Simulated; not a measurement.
**Nb_Si in Si3N4 (P6_3/m), charge −1**

Aim: the structure, spin and electronic states of Nb_Si in Si3N4 (P6_3/m) with charge −1. The model is a cell of 126 host atoms with 1 Si taken out and 1 Nb put in.

Program: an electronic-structure code. Level of theory: plane-wave PAW DFT, PBEsol; relaxation and single points of a defect supercell at fixed charge in a uniform background. Results are calculated unless marked as measured.

## 1. The starting structure

The cell holds 126 atoms: 53 Si, 72 N and 1 Nb. Its edges and angles: a = 13.206 Å, b = 13.206 Å, c = 8.731 Å, α = 90.0°, β = 90.0°, γ = 120.0°. It derives from Si3N4 (space group P6_3/m). Nearest the centre at fractional (0.353, 0.473, 0.583): Nb44 at 0.00 Å, N62 at 1.73 Å, N113 at 1.74 Å, N71 at 1.74 Å, N67 at 1.74 Å, Si86 at 2.91 Å, Si2 at 2.91 Å, Si56 at 3.00 Å. The cell carries charge −1.

Screening for the image-charge correction: ε∞ = (4.29, 4.29, 4.37), ε0 = (8.29, 8.29, 8.25), from a response run on this crystal (DFPT, PBEsol) at that run's own cell.

The cell's shortest repeat is 8.7 Å.

Spin is on, and the cell's moment is fixed at 2 μB.

## 2. Relaxation, PBEsol

Random displacements of about 0.05 Å break the site symmetry at the start, so that the relaxation can reach a distorted minimum if there is one. Forces are taken at one point at (¼, ¼, ¼). The cell holds 1 electron more than the neutral one, with a uniform background that keeps it neutral on the whole. The moment is locked at 2 μB to get this spin state; other moments, where tried, are runs of their own.

qm1_M2.relax/input.yaml reads:

```yaml
crystal:
  lattice:
    - [11.43668588, 6.60297367, 0.0]
    - [-11.43668588, 6.60297367, 0.0]
    - [0.0, 0.0, 8.73076733]
  atoms:
    - { symbol: Si, position: [0.01950046, 0.80655545, 0.25] }
    - { symbol: Si, position: [0.3528338, 0.47322211, 0.25] }
    - { symbol: Si, position: [0.68616713, 0.13988878, 0.25] }
    - { symbol: Si, position: [0.21294502, 0.01950046, 0.08333333] }
    - { symbol: Si, position: [0.54627835, 0.68616713, 0.08333333] }
    - { symbol: Si, position: [0.87961168, 0.3528338, 0.08333333] }
    - { symbol: Si, position: [0.13988878, 0.45372165, 0.08333333] }
    - { symbol: Si, position: [0.47322211, 0.12038832, 0.08333333] }
    - { symbol: Si, position: [0.80655545, 0.78705498, 0.08333333] }
    - { symbol: Si, position: [0.19344455, 0.21294502, 0.25] }
    - { symbol: Si, position: [0.52677789, 0.87961168, 0.25] }
    - { symbol: Si, position: [0.86011122, 0.54627835, 0.25] }
    - { symbol: Si, position: [0.12038832, 0.6471662, 0.25] }
    - { symbol: Si, position: [0.45372165, 0.31383287, 0.25] }
    - { symbol: Si, position: [0.78705498, 0.98049954, 0.25] }
    - { symbol: Si, position: [0.31383287, 0.86011122, 0.08333333] }
    - { symbol: Si, position: [0.6471662, 0.52677789, 0.08333333] }
    - { symbol: Si, position: [0.98049954, 0.19344455, 0.08333333] }
    - { symbol: "N", position: [0.0, 0.66666667, 0.25] }
    - { symbol: "N", position: [0.33333333, 0.33333333, 0.25] }
    - { symbol: "N", position: [0.66666667, 0.0, 0.25] }
    - { symbol: "N", position: [0.0, 0.33333333, 0.08333333] }
    - { symbol: "N", position: [0.33333333, 0.0, 0.08333333] }
    - { symbol: "N", position: [0.66666667, 0.66666667, 0.08333333] }
    - { symbol: "N", position: [0.21345843, 0.45653274, 0.25] }
    - { symbol: "N", position: [0.54679176, 0.12319941, 0.25] }
    - { symbol: "N", position: [0.8801251, 0.78986608, 0.25] }
    - { symbol: "N", position: [0.09025902, 0.8801251, 0.08333333] }
    - { symbol: "N", position: [0.42359235, 0.54679176, 0.08333333] }
    - { symbol: "N", position: [0.75692569, 0.21345843, 0.08333333] }
    - { symbol: "N", position: [0.12319941, 0.57640765, 0.08333333] }
    - { symbol: "N", position: [0.45653274, 0.24307431, 0.08333333] }
    - { symbol: "N", position: [0.78986608, 0.90974098, 0.08333333] }
    - { symbol: "N", position: [0.21013392, 0.09025902, 0.25] }
    - { symbol: "N", position: [0.54346726, 0.75692569, 0.25] }
    - { symbol: "N", position: [0.87680059, 0.42359235, 0.25] }
    - { symbol: "N", position: [0.1198749, 0.21013392, 0.08333333] }
    - { symbol: "N", position: [0.45320824, 0.87680059, 0.08333333] }
    - { symbol: "N", position: [0.78654157, 0.54346726, 0.08333333] }
    - { symbol: "N", position: [0.24307431, 0.78654157, 0.25] }
    - { symbol: "N", position: [0.57640765, 0.45320824, 0.25] }
    - { symbol: "N", position: [0.90974098, 0.1198749, 0.25] }
    - { symbol: Si, position: [0.01950046, 0.80655545, 0.58333333] }
    - { symbol: Nb, position: [0.3528338, 0.47322211, 0.58333333], spin: 2.0 }
    - { symbol: Si, position: [0.68616713, 0.13988878, 0.58333333] }
    - { symbol: Si, position: [0.21294502, 0.01950046, 0.41666667] }
    - { symbol: Si, position: [0.54627835, 0.68616713, 0.41666667] }
    - { symbol: Si, position: [0.87961168, 0.3528338, 0.41666667] }
    - { symbol: Si, position: [0.13988878, 0.45372165, 0.41666667] }
    - { symbol: Si, position: [0.47322211, 0.12038832, 0.41666667] }
    - { symbol: Si, position: [0.80655545, 0.78705498, 0.41666667] }
    - { symbol: Si, position: [0.19344455, 0.21294502, 0.58333333] }
    - { symbol: Si, position: [0.52677789, 0.87961168, 0.58333333] }
    - { symbol: Si, position: [0.86011122, 0.54627835, 0.58333333] }
    - { symbol: Si, position: [0.12038832, 0.6471662, 0.58333333] }
    - { symbol: Si, position: [0.45372165, 0.31383287, 0.58333333] }
    - { symbol: Si, position: [0.78705498, 0.98049954, 0.58333333] }
    - { symbol: Si, position: [0.31383287, 0.86011122, 0.41666667] }
    - { symbol: Si, position: [0.6471662, 0.52677789, 0.41666667] }
    - { symbol: Si, position: [0.98049954, 0.19344455, 0.41666667] }
    - { symbol: "N", position: [0.0, 0.66666667, 0.58333333] }
    - { symbol: "N", position: [0.33333333, 0.33333333, 0.58333333] }
    - { symbol: "N", position: [0.66666667, 0.0, 0.58333333] }
    - { symbol: "N", position: [0.0, 0.33333333, 0.41666667] }
    - { symbol: "N", position: [0.33333333, 0.0, 0.41666667] }
    - { symbol: "N", position: [0.66666667, 0.66666667, 0.41666667] }
    - { symbol: "N", position: [0.21345843, 0.45653274, 0.58333333] }
    - { symbol: "N", position: [0.54679176, 0.12319941, 0.58333333] }
    - { symbol: "N", position: [0.8801251, 0.78986608, 0.58333333] }
    - { symbol: "N", position: [0.09025902, 0.8801251, 0.41666667] }
    - { symbol: "N", position: [0.42359235, 0.54679176, 0.41666667] }
    - { symbol: "N", position: [0.75692569, 0.21345843, 0.41666667] }
    - { symbol: "N", position: [0.12319941, 0.57640765, 0.41666667] }
    - { symbol: "N", position: [0.45653274, 0.24307431, 0.41666667] }
    - { symbol: "N", position: [0.78986608, 0.90974098, 0.41666667] }
    - { symbol: "N", position: [0.21013392, 0.09025902, 0.58333333] }
    - { symbol: "N", position: [0.54346726, 0.75692569, 0.58333333] }
    - { symbol: "N", position: [0.87680059, 0.42359235, 0.58333333] }
    - { symbol: "N", position: [0.1198749, 0.21013392, 0.41666667] }
    - { symbol: "N", position: [0.45320824, 0.87680059, 0.41666667] }
    - { symbol: "N", position: [0.78654157, 0.54346726, 0.41666667] }
    - { symbol: "N", position: [0.24307431, 0.78654157, 0.58333333] }
    - { symbol: "N", position: [0.57640765, 0.45320824, 0.58333333] }
    - { symbol: "N", position: [0.90974098, 0.1198749, 0.58333333] }
    - { symbol: Si, position: [0.01950046, 0.80655545, 0.91666667] }
    - { symbol: Si, position: [0.3528338, 0.47322211, 0.91666667] }
    - { symbol: Si, position: [0.68616713, 0.13988878, 0.91666667] }
    - { symbol: Si, position: [0.21294502, 0.01950046, 0.75] }
    - { symbol: Si, position: [0.54627835, 0.68616713, 0.75] }
    - { symbol: Si, position: [0.87961168, 0.3528338, 0.75] }
    - { symbol: Si, position: [0.13988878, 0.45372165, 0.75] }
    - { symbol: Si, position: [0.47322211, 0.12038832, 0.75] }
    - { symbol: Si, position: [0.80655545, 0.78705498, 0.75] }
    - { symbol: Si, position: [0.19344455, 0.21294502, 0.91666667] }
    - { symbol: Si, position: [0.52677789, 0.87961168, 0.91666667] }
    - { symbol: Si, position: [0.86011122, 0.54627835, 0.91666667] }
    - { symbol: Si, position: [0.12038832, 0.6471662, 0.91666667] }
    - { symbol: Si, position: [0.45372165, 0.31383287, 0.91666667] }
    - { symbol: Si, position: [0.78705498, 0.98049954, 0.91666667] }
    - { symbol: Si, position: [0.31383287, 0.86011122, 0.75] }
    - { symbol: Si, position: [0.6471662, 0.52677789, 0.75] }
    - { symbol: Si, position: [0.98049954, 0.19344455, 0.75] }
    - { symbol: "N", position: [0.0, 0.66666667, 0.91666667] }
    - { symbol: "N", position: [0.33333333, 0.33333333, 0.91666667] }
    - { symbol: "N", position: [0.66666667, 0.0, 0.91666667] }
    - { symbol: "N", position: [0.0, 0.33333333, 0.75] }
    - { symbol: "N", position: [0.33333333, 0.0, 0.75] }
    - { symbol: "N", position: [0.66666667, 0.66666667, 0.75] }
    - { symbol: "N", position: [0.21345843, 0.45653274, 0.91666667] }
    - { symbol: "N", position: [0.54679176, 0.12319941, 0.91666667] }
    - { symbol: "N", position: [0.8801251, 0.78986608, 0.91666667] }
    - { symbol: "N", position: [0.09025902, 0.8801251, 0.75] }
    - { symbol: "N", position: [0.42359235, 0.54679176, 0.75] }
    - { symbol: "N", position: [0.75692569, 0.21345843, 0.75] }
    - { symbol: "N", position: [0.12319941, 0.57640765, 0.75] }
    - { symbol: "N", position: [0.45653274, 0.24307431, 0.75] }
    - { symbol: "N", position: [0.78986608, 0.90974098, 0.75] }
    - { symbol: "N", position: [0.21013392, 0.09025902, 0.91666667] }
    - { symbol: "N", position: [0.54346726, 0.75692569, 0.91666667] }
    - { symbol: "N", position: [0.87680059, 0.42359235, 0.91666667] }
    - { symbol: "N", position: [0.1198749, 0.21013392, 0.75] }
    - { symbol: "N", position: [0.45320824, 0.87680059, 0.75] }
    - { symbol: "N", position: [0.78654157, 0.54346726, 0.75] }
    - { symbol: "N", position: [0.24307431, 0.78654157, 0.91666667] }
    - { symbol: "N", position: [0.57640765, 0.45320824, 0.91666667] }
    - { symbol: "N", position: [0.90974098, 0.1198749, 0.91666667] }
  host:
    repeats: [1, 1, 3]
    atoms:
      - { symbol: Si, position: [0.01950046, 0.80655545, 0.75] }
      - { symbol: Si, position: [0.3528338, 0.47322211, 0.75] }
      # ... 40 more atoms of the perfect host
total_charge: -1
basis:
  ecutwfc: 420
  xc_grid: 2
hamiltonian:
  xc: pbesol
  pseudopotentials: { kind: paw, paw: { folder: soft_1 }, xc_functional: pbe }
kpoints:
  mp_grid: { grid: [1, 1, 1], shift: [0.25, 0.25, 0.25] }
magnetization:
  spin_polarized: true
  initial_magnetization: 2
  spin_locking: { lock_magnetization: hard }
scf:
  occupations: { method: fixed }
  max_iter: 100
output:
  forces: true
  charged_corrections:
    epsilon: [4.29, 4.29, 4.37]
    static_epsilon: [8.29, 8.29, 8.25]
    defect_position: [0.352834, 0.473222, 0.583333]
relax:
  f_tol: 0.02
  max_steps: 80
  random_displacement: { amplitude: 0.05, seed: 4684 }
checkpoint:
  write: "../qm1_M2.relax.run"
  compress: false
  write_wavefunctions: true
  write_every: 100000
```

Started as:

```bash
> dft run input.yaml --threads 4 --pin off --max-ram 15073MiB --backend cpu --events-out ev --progress --plain --runs-dir out
```

Numbers of over 12 decimals in the logs are rounded to 6 here.

Log:

```text
[... repeated set-up lines and file paths are left out, and long positions are rounded to six places ...]
Engine: dft, aarch64-unknown-linux-gnu
Pseudopotentials: kind: paw
Pseudopotential: Si, paw, valence charge 4, recommended cutoff 420 eV (normal), soft_1/Si.paw
Pseudopotential: N, paw, valence charge 5, recommended cutoff 420 eV (normal), soft_1/N.paw
Pseudopotential: Nb, paw, valence charge 13, recommended cutoff 420 eV (normal), soft_1/Nb.paw
Functional definition: PBEsol
  exchange = pbesol_x
  correlation = pbesol_c
Crystal: 126 atoms, lattice volume = 1318.628 Å³
Basis set: ecut = 420 eV, 25805 PW (Γ), exchange–correlation on 180×180×120 points (8 copies of the dense FFT grid, shifted against one another)
Bands: 420, of which v1, the nominal top of the filled ones, is band 293 counted from 1 (292 counted from 0)
Symmetry: 1 space group operations
k-points: 1
Non-local potential: Si, projectors of the file, l = 0: 2, l = 1: 2, l = 2: 1
Non-local potential: N, projectors of the file, l = 0: 2, l = 1: 2, l = 2: 1
Non-local potential: Nb, projectors of the file, l = 0: 3, l = 1: 2, l = 2: 2, l = 3: 1
PAW form: soft (Blöchl's): semilocal exchange-correlation on the pseudo side does not see the compensation charge
PAW frozen core: Si, regenerated for the run's functional, and the local potential with it (the file was generated under x = pbe(κ = 0.804, μ = 0.219515), c = pbe(β = 0.066725))
PAW frozen core: N, regenerated for the run's functional, and the local potential with it (the file was generated under x = pbe(κ = 0.804, μ = 0.219515), c = pbe(β = 0.066725))
PAW frozen core: Nb, regenerated for the run's functional, and the local potential with it (the file was generated under x = pbe(κ = 0.804, μ = 0.219515), c = pbe(β = 0.066725))
PAW one-centre angular grid: Si, 110 points (default); XC on 64 Gauss nodes
PAW one-centre angular grid: N, 110 points (default); XC on 64 Gauss nodes
PAW one-centre angular grid: Nb, 590 points (default); XC on 64 Gauss nodes
Initial density: superposition of atomic densities (chi_scale 0.1, normalization cell, long waves kept (reshape's long-wave potential 0.34 eV rms))
Starting moments: Σ|m| = 2 μB on 1 of 126 sites
Initial wavefunctions: pseudopotential atomic-orbital guess
Functional: x = pbesol(κ = 0.804, μ = 0.123457), c = pbesol(β = 0.046)
SCF iter   1: F=—  HF=-64912.182261 eV  |F-HF|=—  |Δ(HF+E_count)|=         —  Δρ=7.40e-2 (↑7.35e-2 ↓7.40e-2)  dr2=3.15e2  dr2_m=5.04e-1  M=2.000 μB ∫|m|=2.045 μB  β_m=0.30  ethr=3.10e-3  ⟨swp⟩=6.0  Hψ=3318  notcnv=0  defer=248
preconditioner: auto → Resta (q_TF=auto, 2.383 Å⁻¹)  ε∞=3.6  [insulator: Δε(μ)=0.847 eV  Ē_g=15.232 eV  n_scr=282 (ndim 8)  ℏωp=24.6 eV  f_vac=0.010  ε∞_Penn≈3.6]
spin=Collinear: Resta preconditioning applied to the charge; magnetization (m = ρ↑ − ρ↓) channel mixes plain (no charge-response kernel on spin).
SCF iter   2: F=—  HF=-64837.331237 eV  |F-HF|=—  |Δ(HF+E_count)|=    7.49e1  Δρ=3.89e-2 (↑3.82e-2 ↓3.89e-2)  dr2=8.49e1  dr2_m=3.19e-1  M=2.000 μB ∫|m|=2.051 μB  β_m=0.45  ethr=3.10e-3  ⟨swp⟩=4.0  Hψ=1452  notcnv=0  defer=248
SCF iter   3: F=—  HF=-64815.101844 eV  |F-HF|=—  |Δ(HF+E_count)|=    2.22e1  Δρ=1.68e-2 (↑1.68e-2 ↓1.39e-2)  dr2=7.66e0  dr2_m=4.15e-1  M=2.000 μB ∫|m|=2.133 μB  β_m=0.65  ethr=3.10e-3  ⟨swp⟩=4.5  Hψ=1768  notcnv=0  defer=247
SCF iter   4: F=—  HF=-64814.401610 eV  |F-HF|=—  |Δ(HF+E_count)|=   7.00e-1  Δρ=7.69e-3 (↑7.69e-3 ↓6.27e-3)  dr2=3.98e0  dr2_m=4.02e-2  M=2.000 μB ∫|m|=2.124 μB  β_m=0.68  ethr=1.31e-3  ⟨swp⟩=4.0  Hψ=1762  notcnv=0  defer=247
SCF iter   5: F=—  HF=-64814.053780 eV  |F-HF|=—  |Δ(HF+E_count)|=   3.48e-1  Δρ=2.50e-3 (↑2.50e-3 ↓9.80e-4)  dr2=3.28e-1  dr2_m=1.64e-2  M=2.000 μB ∫|m|=2.115 μB  β_m=0.84  ethr=6.79e-4  ⟨swp⟩=3.5  Hψ=753  notcnv=0  defer=247
[...]
Stability checked in part: among states of this total moment the steps that led to this state did not find it unstable. No probe was made; neither looks for a lower state of another moment (fixed_total_moment; see scf.lower_state_search)
Magnetization: 2.0000 μB (294.0000 up, 292.0000 down)
Absolute magnetization: 2.1136 μB (∫|ρ↑−ρ↓|, with the PAW one-centre terms)
Spin contamination: 0.0056 ħ² per cell (⟨S²⟩ above its minimum at these occupations)
Per-site moments (μB) at R_I (Å): [(0.00011024, 0.711869), (0.00536583, 0.685822), (4.813777021887278e-5, 0.710262), [... 123 left out ...]
Free energy (F): -64824.111663 eV
Harris-Foulkes:  -64824.111663 eV  (|F-HF|=2.84e-10)
Internal energy: -64824.111663 eV  (E = F + TS)
E sigma→0 (E₀):  -64824.111663 eV
Fermi energy:    11.141362 (↑ 11.141362, ↓ 8.090106) eV
--- Per-component energies (eV) ---
  E_band       = 382.720602
  E_kinetic    = 12316.398226
  E_local      = -19473.818326  (includes V_loc(G=0)·N_el)
  E_nonlocal   = 3755.493487
  E_hartree    = 6903.344743
  E_xc         = -7497.760777
  E_vxc        = -8303.240092  (∫ρ·V_xc dr)
  E_paw        = -38327.019565  (= ΣΔE_a)
  E_vpaw       = -1718.867336  (= ΣTr[D̂ρ^β])
  E_aug_tail   = 0.064680  (compensation charges beyond the density's cutoff)
  E_ewald      = -22504.698672
  E_core_change = 3.884541  (= ΣΔE_core)
  E_smearing   = -0.000000  (= −TS)
  E_closure    = 0.000000  (closes the sum)
  E_deformation_potential = -16.443875  (in the stress; not in F)
  Σ components = -64824.111663   (vs F -64824.111663, Δ=0.00e0)
--- Forces (eV/Å), atoms counted from 1 ---
  atom   1  Si    -0.00052608    -0.00287024     0.00147725
  atom   2  Si    -0.00132575    -0.00128636    -0.00313194
  [... 41 atoms left out ...]
  atom  44  Nb     0.00340614    -0.01415677    -0.00267164
  [... 2 atoms left out ...]
  atom  47  Si     0.00003667     0.00246980    -0.00290512
  [... 4 atoms left out ...]
  atom  52  Si     0.00060610    -0.00260751    -0.00148406
  [... 3 atoms left out ...]
  atom  56  Si    -0.00573898     0.00345043    -0.00208617
  [... 5 atoms left out ...]
  atom  62  N     -0.00494863     0.00643923    -0.00333491
  [... 4 atoms left out ...]
  atom  67  N      0.00697127     0.01323148    -0.00062613
  [... 3 atoms left out ...]
  atom  71  N     -0.00057136    -0.00305232     0.00363147
  [... 14 atoms left out ...]
  atom  86  Si    -0.00400804     0.00186960     0.00427489
  [... 26 atoms left out ...]
  atom 113  N     -0.00113166    -0.00289958    -0.00451479
  [... 13 atoms left out ...]
  max |Σ_I F_I| component: 3.26e-5 eV/Å
--- Charged-cell corrections in eV (Makov–Payne, q = -1.000 e, ε = [8.290, 8.290, 8.250]) ---
  F (periodic)     = -64824.111663  (uncorrected; the corrections below are reported, never added to it)
  E_corr1          = +0.218289  (monopole, q²α_M/2ε̄L, of the cell on which ε is isotropic)
  F Makov-Payne    = -64823.893373  (F + E_corr1; no measured alignment; for a localised charge, not one spread in a band: unchecked)
  no potential alignment in this run, which stands beside a crystal: run the host's input off dft write-host-input, and read the two finished runs by dft place-levels (neither reads a slab, a wire or a sheet, whose cell leaves a vacuum)
--- Band table (eV) ---
  k-point 0 ↑: bands = ["-44.7046", "-21.2296", "-21.1464", "-20.9256", [... 412 left out ...] "17.2461", "17.2723", "17.3012", "17.3303"]
  k-point 0 ↓: bands = ["-43.9723", "-20.6124", "-20.3742", "-19.8533", [... 412 left out ...] "17.2638", "17.2849", "17.3144", "17.3453"]
--- Relaxed structure (8 steps of the walk, 8 accepted, 0 SCFs on fresh bases) ---
  F+E_penalty+E_count = -64824.11166295 eV   max|allowed force component| = 1.416e-2 eV/Å
  atoms:
    - { symbol: Si, position: [0.018488, 0.804385, 0.249361] }
    - { symbol: Si, position: [0.350230, 0.476307, 0.246255] }
    [... 41 atoms left out ...]
    - { symbol: Nb, position: [0.379601, 0.470780, 0.584029] }
    [... 2 atoms left out ...]
    - { symbol: Si, position: [0.550758, 0.691945, 0.414120] }
    [... 4 atoms left out ...]
    - { symbol: Si, position: [0.185059, 0.200431, 0.583974] }
    [... 3 atoms left out ...]
    - { symbol: Si, position: [0.454573, 0.305469, 0.583970] }
    [... 5 atoms left out ...]
    - { symbol: N, position: [0.326739, 0.303046, 0.584067] }
    [... 4 atoms left out ...]
    - { symbol: N, position: [0.211239, 0.454982, 0.584051] }
    [... 3 atoms left out ...]
    - { symbol: N, position: [0.428749, 0.562396, 0.390016] }
    [... 14 atoms left out ...]
    - { symbol: Si, position: [0.350203, 0.476311, 0.921763] }
    [... 26 atoms left out ...]
    - { symbol: N, position: [0.428655, 0.562451, 0.778010] }
    [... 13 atoms left out ...]
[key lines of the parts left out:]
SCF converged after 6 iterations
```

The job ended after 8.6 min (4 threads of Arm Neoverse V1, shared host; peak memory 5.7 GiB; 34 min of CPU time).

The steps of the relaxation:

```tsv
step	energy less that of the first step (eV)	largest force component (eV/Å)
1	0.0000	10.2849
2	-6.7206	3.9577
3	-9.6382	0.8933
4	-9.9839	0.6615
5	-10.0386	0.1773
6	-10.0452	0.0620
7	-10.0468	0.0289
8	-10.0470	0.0142
```

The atoms that moved most (Å, from the sites as typed, ahead of the random displacement, the mean shift of all atoms taken out):

```tsv
atom	dx	dy	dz	length
Nb44	0.334	0.165	0.001	0.373
N62	0.271	-0.239	0.001	0.362
N113	-0.121	0.141	0.239	0.303
N71	-0.119	0.141	-0.238	0.302
N76	0.019	-0.181	0.000	0.182
N83	-0.152	-0.051	0.000	0.160
N119	0.006	0.139	0.027	0.142
Si52	0.047	-0.134	0.000	0.142
```

The largest force component ends at 0.0142 eV/Å, within the tolerance of 0.02 eV/Å. The energy fell by 10.05 eV, counted from the randomly displaced start.

Neighbours of Nb44 at the end:

```tsv
atom	distance (Å)
N62	1.962
N71	1.992
N113	1.992
N67	2.127
N83	2.562
Si56	2.812
Si86	2.980
Si2	2.980
Si89	3.039
Si47	3.039
```

(Continued in part 2 of 2.)

[Logs are printed without paths, hosts, clocks, repeated set-up lines and the standing remarks that a program may print on its own settings, such as how far it seeks lower states.]

[Hosts, paths, dates, database ids (printed as entryN), source tags and the programs' standing remarks are cut or masked in the printed files.]

[A defect's name tells the site on which it was built; relaxed atoms can leave that site.]

[For some hosts the program warned that the k-mesh of the response run may be too coarse for force constants and the static dielectric constant; such warnings are not shown here.]
